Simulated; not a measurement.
In doubt: one-shot GW on d or f shells is unsure, so the values of those runs are not to be relied on.

Rows from a G0W0 calculation on FeS2 (Marcasite) (G0W0 on LDA, plane waves, PAW; 4×4×4 mesh, 243 empty bands, screening to 120 eV), in eV. Spin-orbit coupling is left out.

| row | Σx | Σc | Vxc | Z |
| --- | --- | --- | --- | --- |
| A | -32.88 | 5.15 | -28.47 | 0.66 |
| B | -30.37 | 2.72 | -28.56 | 0.66 |
| C | -11.65 | -3.81 | -15.78 | 0.75 |
| D | -21.91 | -4.65 | -27.48 | 0.67 |
| E | -25.91 | -3.62 | -30.55 | 0.67 |
| F | -20.81 | -5.54 | -27.34 | 0.68 |

**Question.** Which rows are filled states and which are empty ones, and how can one tell?

Filled: A and B. Empty: C, D, E and F. The sign of Σc tells: for a filled state bare exchange, which holds its interaction with itself, lies below Vxc (Σx − Vxc is -1.8 eV or lower here) and screening gives part back as a positive Σc. For an empty state Σx lies above Vxc (+4.1 eV or more) and the Coulomb hole leaves Σc negative.

Run time: 45 s on 1 × NVIDIA H100 80GB HBM3 (shared by up to 6 runs) with 3 threads of AMD EPYC 7R13 (Zen 3), shared host (G0W0, LDA, FeS2, 6 atoms, k-mesh 4×4×4, cutoff 420 eV, 243 empty bands, screening cutoff 120 eV, contour deformation).

[Runs of the session that timed out or met a known fault of the program may be left out.]

[Cells called generated may have been cut or substituted from an entry of the Crystallography Open Database or the Materials Project.]

[Hosts, paths, dates, database ids (printed as entryN), source tags and the programs' standing remarks are cut or masked in the printed files.]
